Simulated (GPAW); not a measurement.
Two runs for the B K edge of atom 3 in BP (P6_3mc). Run A: GPAW, LDA, full core hole (charged cell), 12-atom cell with 5.5 Å between holes, 5×5×5 k points, dipole transitions, Gaussian full width 0.9 eV up to 4 eV, rising linearly to 3.5 eV at 25 eV. Run B differs in one choice.

Energy from the lowest empty level; intensity scaled to a mean of 1 over the first 20 eV:

| E (eV) | A | B |
| --- | --- | --- |
| -2.00 | 0.00 | 0.00 |
| -1.25 | 0.00 | 0.00 |
| -0.50 | 0.02 | 0.01 |
| 0.25 | 0.45 | 0.21 |
| 1.00 | 1.44 | 1.00 |
| 1.75 | 1.72 | 1.53 |
| 2.50 | 1.58 | 1.49 |
| 3.25 | 1.59 | 1.42 |
| 4.00 | 1.36 | 1.45 |
| 4.75 | 1.16 | 1.16 |
| 5.50 | 1.04 | 1.09 |
| 6.25 | 1.19 | 1.01 |
| 7.00 | 1.38 | 1.23 |
| 7.75 | 1.36 | 1.39 |
| 8.50 | 1.31 | 1.38 |
| 9.25 | 1.23 | 1.37 |
| 10.00 | 1.01 | 1.27 |
| 10.75 | 0.88 | 1.05 |
| 11.50 | 0.86 | 0.94 |
| 12.25 | 0.78 | 0.91 |
| 13.00 | 0.67 | 0.83 |
| 13.75 | 0.62 | 0.70 |
| 14.50 | 0.66 | 0.63 |
| 15.25 | 0.68 | 0.65 |
| 16.00 | 0.67 | 0.69 |
| 16.75 | 0.65 | 0.70 |
| 17.50 | 0.62 | 0.69 |
| 18.25 | 0.60 | 0.66 |
| 19.00 | 0.60 | 0.63 |
| 19.75 | 0.61 | 0.61 |
| 20.50 | 0.60 | 0.61 |
| 21.25 | 0.57 | 0.61 |
| 22.00 | 0.51 | 0.59 |
| 22.75 | 0.46 | 0.55 |
| 23.50 | 0.42 | 0.49 |
| 24.25 | 0.42 | 0.45 |
| 25.00 | 0.45 | 0.43 |
| 25.75 | 0.49 | 0.44 |

Question: What was changed?
a) the plane-wave cutoff
b) the volume of the cell
c) the size of the supercell
d) the k mesh of the spectrum

(b): run B changes the volume scale from 1 to 0.94. The scaled spectrum changes by 14 % r.m.s. A shift of +0.4 eV leaves 8 %. The highest intensity below 16 eV goes from 1.6 eV (1.73) to 2.0 eV (1.56). Other settings could leave a like mark; this is the one that was changed.

Run times and hardware (GPAW, LDA, BP, cutoff 430 eV), all on 4 MPI ranks of AMD EPYC 9R14 (Zen 4), shared host:

| run | atoms | k-mesh | spectrum's k-mesh | empty bands | core hole | wall time |
| --- | --- | --- | --- | --- | --- | --- |
| SCF | 4 | 9×9×5 | – | – | – | 4.9 s |
| core-level spectrum | 12 | 4×4×4 | 5×5×5 | 86 | FCH | 62 s |
| core-level spectrum | 12 | 4×4×4 | 5×5×5 | 81 | FCH | 58 s |

[Hosts, paths, dates, database ids (printed as entryN), source tags and the programs' standing remarks are cut or masked in the printed files.]

[Lists of maxima count a maximum above −3 eV only where it reaches 4 % of the highest in the window and stands out from its surroundings by 2 % of it (1.5 % where it reaches 55 %); shoulders and weaker maxima are passed over, and of the rest the first, up to two pre-edge ones and the few strongest are named.]
